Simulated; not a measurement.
# VCl2O monolayer: Hubbard U from linear response

Wanted: U for V in VCl2O monolayer without fitting to experiment, with its cost and its spread between recipes.

Calculated with an electronic-structure code; functionals named at each step; plane waves, U on orthogonalised atomic orbitals unless named otherwise, collinear spin, no spin–orbit coupling.

In doubt: warnings of the run leave room for a lower electronic state (in some of the runs), so energies may not be the lowest and differences between runs may mislead.

### Step 1. Set-up

The cell holds 4 atoms: 1 V, 2 Cl and 1 O. Cell: a = 3.740 Å, b = 3.503 Å, c = 18.310 Å, α = 90.0°, β = 90.0°, γ = 90.0°. It derives from VCl2O. one layer cut from the bulk crystal, unrelaxed, 15 A of vacuum. Vacuum lies along c.

The cell comes from a database of computed structures, and need not be the one that the compound takes in experiment.

### Step 2. The magnetic state

The response depends on the magnetic state, so a state is chosen first, with a typed U.

3 starts were run under PBEsol with U = 3.14 eV on V d, ortho-atomic projectors; the lowest per atom is taken, and its run is shown. Energies are taken at zero occupation width.

input.yaml

```yaml
crystal:
  lattice:
    - [3.73957, 0.0, 0.0]
    - [0.0, 3.50306, 0.0]
    - [0.0, 0.0, 18.309677]
  atoms:
    - { symbol: V, position: [0.062003, 0.0, 0.5], spin: 2.0 }
    - { symbol: Cl, position: [0.004547, 0.5, 0.409619] }
    - { symbol: Cl, position: [0.004547, 0.5, 0.590381] }
    - { symbol: O, position: [0.513588, 0.0, 0.5] }
magnetization:
  spin_polarized: true
kpoints:
  mp_grid: { grid: [7, 7, 1] }
hamiltonian:
  xc: pbesol
  hubbard:
    sites: [{ species: V, l: d, u_eff: 3.14 }]
    projectors: ortho-atomic
scf:
  occupations: { method: fermi_dirac, width: 0.05 }
output:
  eigenvalues: true
```

The run is started by

```bash
$ dft run input.yaml --threads 4 --pin off --max-ram 8192MiB --backend cpu --events-out ev --progress --plain --runs-dir out
```

Numbers of over 12 decimals in the logs are rounded to 6 here.

The log of the run:

```text
Engine: dft, aarch64-unknown-linux-gnu
Pseudopotentials: kind: paw
Pseudopotential: V, paw, valence charge 13, recommended cutoff 420 eV (normal), V.paw
Pseudopotential: Cl, paw, valence charge 7, recommended cutoff 420 eV (normal), Cl.paw
Pseudopotential: O, paw, valence charge 6, recommended cutoff 420 eV (normal), O.paw
Functional definition: PBEsol
  exchange = pbesol_x
  correlation = pbesol_c
Crystal: 4 atoms, lattice volume = 239.856 Å³
Basis set: ecut = 420 eV, 4703 PW (Γ)
Bands: 22, of which v1, the nominal top of the filled ones, is band 17 counted from 1 (16 counted from 0)
Symmetry: 4 space group operations
Space group: Pmm2 (ITA 25), of the structure as read, at distance tolerance 6.2e-5 Å
Magnetic group: BNS 25.57 (UNI 155), of the structure as read, at distance tolerance 6.2e-5 Å
k-points: 16 of 49 (time reversal used)
Non-local potential: V, projectors of the file, l = 0: 3, l = 1: 2, l = 2: 3, l = 3: 1
Non-local potential: Cl, projectors of the file, l = 0: 2, l = 1: 2, l = 2: 2
Non-local potential: O, projectors of the file, l = 0: 2, l = 1: 2, l = 2: 1
PAW form: soft (Blöchl's): semilocal exchange-correlation on the pseudo side does not see the compensation charge
PAW frozen core: V, regenerated for the run's functional, and the local potential with it (the file was generated under x = pbe(κ = 0.804, μ = 0.219515), c = pbe(β = 0.066725))
PAW frozen core: Cl, regenerated for the run's functional, and the local potential with it (the file was generated under x = pbe(κ = 0.804, μ = 0.219515), c = pbe(β = 0.066725))
[...]
SCF converged after 16 iterations
Magnetization: 1.0000 μB (17.0000 up, 16.0000 down)
Absolute magnetization: 1.5620 μB (∫|ρ↑−ρ↓|, with the PAW one-centre terms)
Spin contamination: 0.0445 ħ² per cell (⟨S²⟩ above its minimum at these occupations)
Per-site moments (μB) at R_I (Å): [(0.818904, 0.696603), (-0.033669, 0.997921), (-0.033669, 0.997921), (-0.157856, 0.696603)]
Free energy (F): -5568.938881 eV
Harris-Foulkes:  -5568.938881 eV  (|F-HF|=3.71e-10)
Internal energy: -5568.938881 eV  (E = F + TS)
E sigma→0 (E₀):  -5568.938881 eV
Fermi energy:    -3.301156 eV
--- Per-component energies (eV) ---
  E_band       = -615.555660
  E_kinetic    = 824.964458
  E_local      = -16273.621269  (includes V_loc(G=0)·N_el)
  E_nonlocal   = 58.893205
  E_hartree    = 7746.742421
  E_xc         = -411.034735
  E_vxc        = -496.665021  (∫ρ·V_xc dr)
  E_hubbard    = 2.612036  (on-site DFT+U / exact-exchange correction)
  E_vhub       = 0.007329  (the Hubbard potential's part of the band-sum identity)
  E_paw        = -2519.328814  (= ΣΔE_a)
  E_vpaw       = -222.621711  (= ΣTr[D̂ρ^β])
  E_aug_tail   = 0.002876  (compensation charges beyond the density's cutoff)
  E_ewald      = 5001.489110
  E_core_change = 0.341831  (= ΣΔE_core)
  E_smearing   = -0.000000  (= −TS)
  E_closure    = -0.000000  (closes the sum)
  Σ components = -5568.938881   (vs F -5568.938881, Δ=0.00e0)
--- Band table (eV; the first three rows and the last of 32) ---
  k-point 0 ↑: bands = [... 13 lower, -5.0683, -4.7289, -4.7229, -4.2937, -2.3925, -2.0283, -0.8637, -0.6990, ... 1 higher]
  k-point 1 ↑: bands = [... 13 lower, -5.1022, -4.5854, -4.4787, -4.3807, -2.3346, -2.0909, -0.8949, -0.8273, ... 1 higher]
  k-point 2 ↑: bands = [... 13 lower, -5.0143, -4.8071, -4.4615, -4.2779, -2.2358, -2.1717, -0.9334, -0.8859, ... 1 higher]
  k-point 15 ↓: bands = [... 13 lower, -5.7295, -5.1964, -4.4898, -0.0343, 0.0367, 0.0404, 0.1207, 1.5574, ... 1 higher]
Occupation matrices written to <dir>
```

It took 7.1 s on 4 threads of Arm Neoverse V1, shared host; peak memory 0.56 GiB.

| start | atoms | final state | energy (meV an atom) |
| --- | --- | --- | --- |
| parallel + | 4 | ferromagnetic | 0.0 |
| compensated q=(1/2,1/2,0) +− | 8 | antiferromagnetic | 1.3 |
| compensated q=(1/2,0,0) +− | 8 | antiferromagnetic | 1.4 |

Spin moment in the sphere by atom:

| atom | spin moment in the sphere (μB) |
| --- | --- |
| V1 | 0.819 |
| Cl2 | -0.034 |
| Cl3 | -0.034 |
| O4 | -0.158 |

Spin density of the compensated q=(1/2,1/2,0) +− start:

Spin density in the ca plane at fractional y = 0.000, with atoms of V and O within 0.2 Å of it.

Values in units of 1e-1 e/Å³, 9 rows by 16 columns, each cell a mean:
```
 0.0  0.0  0.0  0.0  0.0  0.0  0.0  0.6  0.7  0.1  0.0  0.0  0.0  0.0  0.0  0.0
 0.0  0.0  0.0  0.0  0.0  0.0  0.0  0.3  0.3  0.0  0.0  0.0  0.0  0.0  0.0  0.0
 0.0  0.0  0.0  0.0  0.0  0.0  0.0  0.3  0.5  0.0  0.0  0.0  0.0  0.0  0.0  0.0
 0.0  0.0  0.0  0.0  0.0  0.0 -0.1 -2.2 -2.8 -0.2  0.0  0.0  0.0  0.0  0.0  0.0
 0.0  0.0  0.0  0.0  0.0  0.0 -0.1 -3.6 -4.7 -0.2  0.0  0.0  0.0  0.0  0.0  0.0
 0.0  0.0  0.0  0.0  0.0  0.0  0.0 -0.1 -0.1  0.0  0.0  0.0  0.0  0.0  0.0  0.0
 0.0  0.0  0.0  0.0  0.0  0.0  0.0 -0.5 -0.7  0.0  0.0  0.0  0.0  0.0  0.0  0.0
 0.0  0.0  0.0  0.0  0.0  0.0  0.0  0.2  0.2  0.1  0.0  0.0  0.0  0.0  0.0  0.0
 0.0  0.0  0.0  0.0  0.0  0.0  0.1  5.0  6.6  0.2  0.0  0.0  0.0  0.0  0.0  0.0
```
Columns run along c (18.3 Å), rows up along a (7.5 Å). Atoms in or near the plane, at fractional coordinates: V at (0.50, 0.03), V at (0.50, 0.53), O at (0.50, 0.26), O at (0.50, 0.76).

### Step 3. PBE, q-mesh 2×2×1, strain in the plane to area × 0.92

A change of volume alters both the overlap and the screening, so U need not stay put.

The cell differs from that of the last finished run.

input.yaml

```yaml
crystal:
  lattice:
    - [3.5868695379, 0.0, 0.0]
    - [0.0, 3.3600171152, 0.0]
    - [0.0, 0.0, 18.309677]
  atoms:
    - { symbol: V, position: [0.062003, 0.0, 0.5], spin: 0.9 }
    - { symbol: Cl, position: [0.004547, 0.5, 0.409619] }
    - { symbol: Cl, position: [0.004547, 0.5, 0.590381] }
    - { symbol: O, position: [0.513588, 0.0, 0.5] }
magnetization:
  spin_polarized: true
kpoints:
  mp_grid: { grid: [6, 6, 1] }
hamiltonian:
  xc: pbe
  hubbard:
    sites: [{ species: V, l: d, u_eff: linear-response }]
    projectors: ortho-atomic
    lr: { qmesh: [2, 2, 1] }
scf:
  occupations: { method: fermi_dirac, width: 0.05 }
output:
  eigenvalues: true
```

The log of the run:

```text
[...]
davidson cushion auto → off  (block headroom 4 ≥ Hubbard manifold empty extent 4; pin scf.eigensolver.cushion to override)
LR-U cycle 1: input U_eff = [0.000] eV
Crystal: 4 atoms, lattice volume = 220.667 Å³
Basis set: ecut = 420 eV, 4289 PW (Γ)
Bands: 21, of which v1, the nominal top of the filled ones, is band 17 counted from 1 (16 counted from 0)
Symmetry: 4 space group operations
[...]
k-points: 16 of 36 (time reversal used)
[...]
Starting moments: Σ|m| = 0.9 μB on 1 of 4 sites
[...]
iter 1 solved again at ethr=3.52e-2 eV; its pass at ethr=1.00e-1 eV (dr2=1.16e1 eV) is discarded
[...]
SCF iter  20: F=-5642.782411 eV  HF=-5642.782411 eV  |F-HF|=0.00e0  |Δ(HF+E_count)|=  2.73e-12  Δρ=1.69e-8 (↑1.66e-8 ↓1.69e-8)  dr2=5.35e-13  dr2_m=4.58e-13  M=1.000 μB ∫|m|=1.243 μB  ethr=1.00e-12  ⟨swp⟩=2.0  Hψ=1204  notcnv=0
SCF 1 converged in 20 iterations: F = -5642.782411 eV  dr2 = 5.35e-13
[...]
LR-U reference ψ shed before the perturbed-orbit SCFs — 0.04 GiB of wavefunction and exchange-operator storage released
NSCF: frozen V_eff on 16 k-points
[...]
DFPT response loops at q = (0, 0, 0) (fractional): preconditioner auto → none (partly filled bands, converged f_vac=0.659); β = 0.30; Broyden in place of MSR1
[...]
LR-U cycle 1: largest |computed − input| of the U and V asked for = 5.3136 eV
LR-U result after 1 cycle(s), on the 2×2×1 q mesh at shift [0, 0, 0]:
  orbit [0]: n₀ = 3.4671, χ₀ = -0.5934 eV⁻¹, χ = -0.1428 eV⁻¹, U = 5.314 eV (written back: yes)
  q = [0.0000, 0.0000, 0.0000], weight 0.2500: sites [0] shifted on 16 pairs of k-points with 29 bands, 6 passes, the loops' stops and last bands leave some 7.7e-5 eV⁻¹ in χ
[...]
SCF 2 converged in 14 iterations: F = -5638.268068 eV  dr2 = 9.11e-10
SCF converged after 14 iterations
an eigenvalue changed by more than its tolerance at an iteration that met the thresholds in force, so the SCF went on 1 time: the last check found none over its tolerance
Magnetization: 1.0000 μB (17.0000 up, 16.0000 down)
Absolute magnetization: 1.4955 μB (∫|ρ↑−ρ↓|, with the PAW one-centre terms)
[...]
Per-site moments (μB) at R_I (Å): [(0.768722, 0.668158), (-0.029114, 0.976451), (-0.029114, 0.976451), (-0.135840, 0.668158)]
Free energy (F): -5638.268068 eV
[...]
Internal energy: -5638.268068 eV  (E = F + TS)
E sigma→0 (E₀):  -5638.268068 eV
Fermi energy:    -2.781877 eV
[...]
--- Band table (eV; the first three rows and the last of 32) ---
  k-point 0 ↑: bands = [... 13 lower, -4.9212, -4.3958, -4.2825, -3.9135, -1.6584, -1.2661, -0.1055, 0.0941]
  k-point 1 ↑: bands = [... 13 lower, -4.7526, -4.4080, -4.1892, -3.9859, -1.6073, -1.3457, -0.1641, -0.0276]
  k-point 2 ↑: bands = [... 13 lower, -4.7888, -4.7407, -4.1556, -4.0082, -1.5775, -1.4195, -0.1680, 0.0066]
  k-point 15 ↓: bands = [... 13 lower, -5.5960, -5.1012, -4.2162, 0.9822, 1.0994, 1.2138, 1.4763, 2.4238]
Occupation matrices written to <dir>
```

It took 43 s on 4 threads; peak memory 0.8 GiB; 2.8 min of CPU time.

Bare and screened response, and U:

| site | electrons | χ₀ (1/eV) | χ (1/eV) | U (eV) |
| --- | --- | --- | --- | --- |
| V1 | 3.467 | -0.5934 | -0.1428 | 5.31 |

For V1 the on-site elements alone give 1/χ₀ − 1/χ = 5.32 eV, the inverses of the full matrices 5.30 eV, and the program reports 5.31 eV. The state, moments and gap printed next belong to the closing SCF at this U.

Read from the output:

```yaml
magnetization: 1 μB
final_state: ferromagnetic
largest_moment: 0.769 μB
```

U on V is 5.31 eV.

### Step 4. PBE, q-mesh 2×2×1, from U = 4.5 eV

The response is now measured on a state that already has a U. Where the value that comes out equals the one put in, U is self-consistent.

input.yaml, the sections that differ from step 3:

```yaml
crystal:
  lattice:
    - [3.73957, 0.0, 0.0]
    - [0.0, 3.50306, 0.0]
    - [0.0, 0.0, 18.309677]
  atoms:
    - { symbol: V, position: [0.062003, 0.0, 0.5], spin: 0.9 }
    - { symbol: Cl, position: [0.004547, 0.5, 0.409619] }
    - { symbol: Cl, position: [0.004547, 0.5, 0.590381] }
    - { symbol: O, position: [0.513588, 0.0, 0.5] }
hamiltonian:
  xc: pbe
  hubbard:
    sites: [{ species: V, l: d, u_eff: linear-response, starting_u: 4.5 }]
    projectors: ortho-atomic
    lr: { qmesh: [2, 2, 1] }
# magnetization, kpoints, scf, output: as in step 3
```

The log of the run:

```text
[...]
LR-U cycle 1: input U_eff = [4.500] eV
Crystal: 4 atoms, lattice volume = 239.856 Å³
Basis set: ecut = 420 eV, 4703 PW (Γ)
Bands: 21, of which v1, the nominal top of the filled ones, is band 17 counted from 1 (16 counted from 0)
Symmetry: 4 space group operations
[...]
k-points: 16 of 36 (time reversal used)
[...]
Starting moments: Σ|m| = 0.9 μB on 1 of 4 sites
[...]
SCF iter  19: F=-5639.099627 eV  HF=-5639.099627 eV  |F-HF|=1.82e-12  |Δ(HF+E_count)|=  3.55e-11  Δρ=4.09e-8 (↑4.09e-8 ↓2.11e-8)  dr2=5.45e-12  dr2_m=7.92e-13  M=1.000 μB ∫|m|=1.677 μB  ethr=1.00e-12  ⟨swp⟩=2.0  Hψ=1200  notcnv=0
SCF 1 converged in 19 iterations: F = -5639.099627 eV  dr2 = 5.45e-12
[...]
LR-U cycle 1: largest |computed − input| of the U and V asked for = 0.8349 eV
LR-U result after 1 cycle(s), on the 2×2×1 q mesh at shift [0, 0, 0]:
[...]
SCF 2 converged in 15 iterations: F = -5638.428032 eV  dr2 = 4.77e-10
SCF converged after 15 iterations
Magnetization: 1.0000 μB (17.0000 up, 16.0000 down)
Absolute magnetization: 1.7851 μB (∫|ρ↑−ρ↓|, with the PAW one-centre terms)
[...]
Per-site moments (μB) at R_I (Å): [(0.899737, 0.696603), (-0.048890, 0.997921), (-0.048890, 0.997921), (-0.220800, 0.696603)]
Free energy (F): -5638.428032 eV
[...]
Internal energy: -5638.428032 eV  (E = F + TS)
E sigma→0 (E₀):  -5638.428032 eV
Fermi energy:    -3.302224 eV
[...]
--- Band table (eV; the first three rows and the last of 32) ---
  k-point 0 ↑: bands = [... 13 lower, -5.1448, -4.6877, -4.6754, -4.3350, -2.4236, -2.0439, -1.0200, -0.6037]
  k-point 1 ↑: bands = [... 13 lower, -5.0327, -4.8326, -4.5066, -4.3885, -2.3590, -2.1124, -0.9802, -0.8298]
  k-point 2 ↑: bands = [... 13 lower, -5.2142, -4.9587, -4.5336, -4.3806, -2.2912, -2.1627, -1.0891, -0.7548]
  k-point 15 ↓: bands = [... 13 lower, -5.7251, -5.2677, -4.4530, 0.2631, 0.4072, 0.4833, 0.8166, 1.6949]
Occupation matrices written to <dir>
```

Wall time 47 s (4 threads); peak memory 0.77 GiB.

The response of each shell:

| site | electrons | χ₀ (1/eV) | χ (1/eV) | U (eV) |
| --- | --- | --- | --- | --- |
| V1 | 3.258 | -0.5330 | -0.1387 | 5.33 |

For V1 the on-site elements alone give 1/χ₀ − 1/χ = 5.33 eV, the inverses of the full matrices 5.34 eV, and the program reports 5.33 eV, after an interpolation towards a dense mesh that it makes on unshifted meshes and on single cells of several shells. The state, moments and gap printed next belong to the closing SCF at this U.

This step gave:

- magnetization: 1 μB
- final state: ferromagnetic
- largest moment: 0.9 μB

U on V is 5.33 eV. No earlier run differs from this one in a single respect, so no shift is read off.

### Step 5. PBE, q-mesh 2×2×1, 0.25 holes a magnetic atom

Added charge changes the screening, and the filling of the shell where it goes there.

input.yaml, the sections that differ from step 4:

```yaml
total_charge: 0.25
hamiltonian:
  xc: pbe
  hubbard:
    sites: [{ species: V, l: d, u_eff: linear-response }]
    projectors: ortho-atomic
    lr: { qmesh: [2, 2, 1] }
scf:
  occupations: { method: fermi_dirac, width: 0.1 }
# crystal, magnetization, kpoints, output: as in step 4
```

The log of the run:

```text
[...]
LR-U cycle 1: input U_eff = [0.000] eV
Crystal: 4 atoms, lattice volume = 239.856 Å³
Basis set: ecut = 420 eV, 4703 PW (Γ)
Bands: 21, of which v1, the nominal top of the filled ones, is band 16 counted from 1 (15 counted from 0)
Symmetry: 4 space group operations
[...]
k-points: 16 of 36 (time reversal used)
[...]
k-point 1 ↑: bands = [... 12 lower, -8.0151, -7.1423, -7.0295, -6.6548, -6.5632, -4.5722, -4.2930, -3.2454, ... 1 higher]
  k-point 2 ↑: bands = [... 12 lower, -7.9837, -7.4068, -7.1191, -6.7104, -6.5329, -4.4743, -4.3680, -3.3575, ... 1 higher]
  k-point 15 ↓: bands = [... 12 lower, -8.3744, -7.8643, -7.4841, -6.7342, -1.8608, -1.7075, -1.6300, -1.2444, ... 1 higher]
Occupation matrices written to <dir>
[key lines of the parts left out:]
SCF converged after 19 iterations
Magnetization: 0.8063 μB (16.7781 up, 15.9719 down)
Free energy (F): -5636.724944 eV
Fermi energy:    -6.353389 eV
```

The job ended after 65 s (4 threads; peak memory 0.84 GiB; 4.2 min of CPU time).

The response of each shell:

| site | electrons | χ₀ (1/eV) | χ (1/eV) | U (eV) |
| --- | --- | --- | --- | --- |
| V1 | 3.375 | -1.424 | -0.1515 | 5.86 |

For V1 the on-site elements alone give 1/χ₀ − 1/χ = 5.90 eV, the inverses of the full matrices 5.77 eV, and the program reports 5.86 eV, after an interpolation towards a dense mesh that it makes on unshifted meshes and on single cells of several shells. The state, moments and gap printed next belong to the closing SCF at this U.

Read from the output:

* magnetization: 0.806 μB
* final state: ferromagnetic
* largest moment: 0.924 μB

U on V is 5.86 eV. No earlier run differs from this one in a single respect, so no shift is read off.

### Step 6. PBE, q-mesh 2×2×1

A mesh of wavevectors stands for a supercell in which the shifted site is farther from its images.

input.yaml, as its differences from that of step 5:

```diff
@@ -12,3 +12,2 @@
   spin_polarized: true
-total_charge: 0.25
 kpoints:
@@ -22,3 +21,3 @@
 scf:
-  occupations: { method: fermi_dirac, width: 0.1 }
+  occupations: { method: fermi_dirac, width: 0.05 }
 output:
```

The log of the run:

```text
[...]
LR-U cycle 1: input U_eff = [0.000] eV
Crystal: 4 atoms, lattice volume = 239.856 Å³
Basis set: ecut = 420 eV, 4703 PW (Γ)
Bands: 21, of which v1, the nominal top of the filled ones, is band 17 counted from 1 (16 counted from 0)
Symmetry: 4 space group operations
[...]
k-points: 16 of 36 (time reversal used)
[...]
k-point 0 ↑: bands = [... 13 lower, -5.1448, -4.6877, -4.6754, -4.3350, -2.4238, -2.0440, -1.0202, -0.6037]
  k-point 1 ↑: bands = [... 13 lower, -5.0327, -4.8329, -4.5065, -4.3885, -2.3592, -2.1125, -0.9804, -0.8297]
  k-point 2 ↑: bands = [... 13 lower, -5.2144, -4.9587, -4.5336, -4.3806, -2.2913, -2.1629, -1.0893, -0.7548]
  k-point 15 ↓: bands = [... 13 lower, -5.7250, -5.2677, -4.4530, 0.2635, 0.4078, 0.4839, 0.8174, 1.6951]
Occupation matrices written to <dir>
[key lines of the parts left out:]
SCF converged after 15 iterations
Magnetization: 1.0000 μB (17.0000 up, 16.0000 down)
Free energy (F): -5638.425774 eV
Fermi energy:    -3.302278 eV
```

Wall time 48 s (4 threads); peak memory 0.84 GiB.

The response of each shell:

| site | electrons | χ₀ (1/eV) | χ (1/eV) | U (eV) |
| --- | --- | --- | --- | --- |
| V1 | 3.411 | -0.6152 | -0.1436 | 5.34 |

For V1 the on-site elements alone give 1/χ₀ − 1/χ = 5.34 eV, the inverses of the full matrices 5.34 eV, and the program reports 5.34 eV. The state, moments and gap printed next belong to the closing SCF at this U.

This step gave:

```yaml
magnetization: 1 μB
final_state: ferromagnetic
largest_moment: 0.9 μB
```

U on V is 5.34 eV here against 5.33 eV (+0.1 %) in the run that differs in the starting U alone (PBE, q-mesh 2×2×1, from U = 4.5 eV), at 1.0 times its CPU time.

### Step 7. PBE, q-mesh 2×2×1, strain in the plane to area × 1.08

A change of volume alters both the overlap and the screening, so U need not stay put.

The cell differs from that of the last finished run.

input.yaml, as its differences from that of step 6:

```diff
@@ -2,4 +2,4 @@
   lattice:
-    - [3.73957, 0.0, 0.0]
-    - [0.0, 3.50306, 0.0]
+    - [3.8862751431, 0.0, 0.0]
+    - [0.0, 3.6404867412, 0.0]
     - [0.0, 0.0, 18.309677]
```

The log of the run:

```text
[...]
LR-U cycle 1: input U_eff = [0.000] eV
Crystal: 4 atoms, lattice volume = 259.044 Å³
Basis set: ecut = 420 eV, 5045 PW (Γ)
Bands: 21, of which v1, the nominal top of the filled ones, is band 17 counted from 1 (16 counted from 0)
Symmetry: 4 space group operations
[...]
k-points: 16 of 36 (time reversal used)
[...]
k-point 0 ↑: bands = [... 13 lower, -5.3486, -5.1309, -4.8844, -4.6754, -3.2871, -2.7559, -1.7002, -1.1472]
  k-point 1 ↑: bands = [... 13 lower, -5.2885, -5.2794, -4.7514, -4.6951, -3.2208, -2.8121, -1.6847, -1.3521]
  k-point 2 ↑: bands = [... 13 lower, -5.6632, -5.1913, -4.7948, -4.6676, -3.0214, -2.9513, -1.7767, -1.3496]
  k-point 15 ↓: bands = [... 13 lower, -5.7949, -5.4179, -4.7633, -0.1561, 0.1016, 0.1401, 0.4264, 1.1821]
Occupation matrices written to <dir>
[key lines of the parts left out:]
SCF converged after 18 iterations
Magnetization: 1.0000 μB (17.0000 up, 16.0000 down)
Free energy (F): -5638.176355 eV
Fermi energy:    -3.845365 eV
```

Elapsed: 66 s, on 4 threads; peak memory 0.89 GiB.

The response of each shell:

| site | electrons | χ₀ (1/eV) | χ (1/eV) | U (eV) |
| --- | --- | --- | --- | --- |
| V1 | 3.368 | -0.6764 | -0.1450 | 5.42 |

For V1 the on-site elements alone give 1/χ₀ − 1/χ = 5.42 eV, the inverses of the full matrices 5.42 eV, and the program reports 5.42 eV. The state, moments and gap printed next belong to the closing SCF at this U.

Numbers from this step:

```yaml
magnetization: 1 μB
final_state: ferromagnetic
largest_moment: 1.109 μB
```

U on V is 5.42 eV here against 5.34 eV (+2 %) in the run that differs in the volume alone (PBE, q-mesh 2×2×1), at 1.4 times its CPU time.

(Continued in part 2 of 3.)

[Logs and program files are shortened in this print: banners, set-up blocks, solver, clock and traceback lines can be left out without a mark of their own.]

[Logs are printed without paths, hosts, clocks, repeated set-up lines and the standing remarks that a program may print on its own settings, such as how far it seeks lower states.]

[Hosts, paths, dates, database ids (printed as entryN), source tags and the programs' standing remarks are cut or masked in the printed files.]

[Where a cell is said to come from a database of computed structures, the database is the Materials Project.]
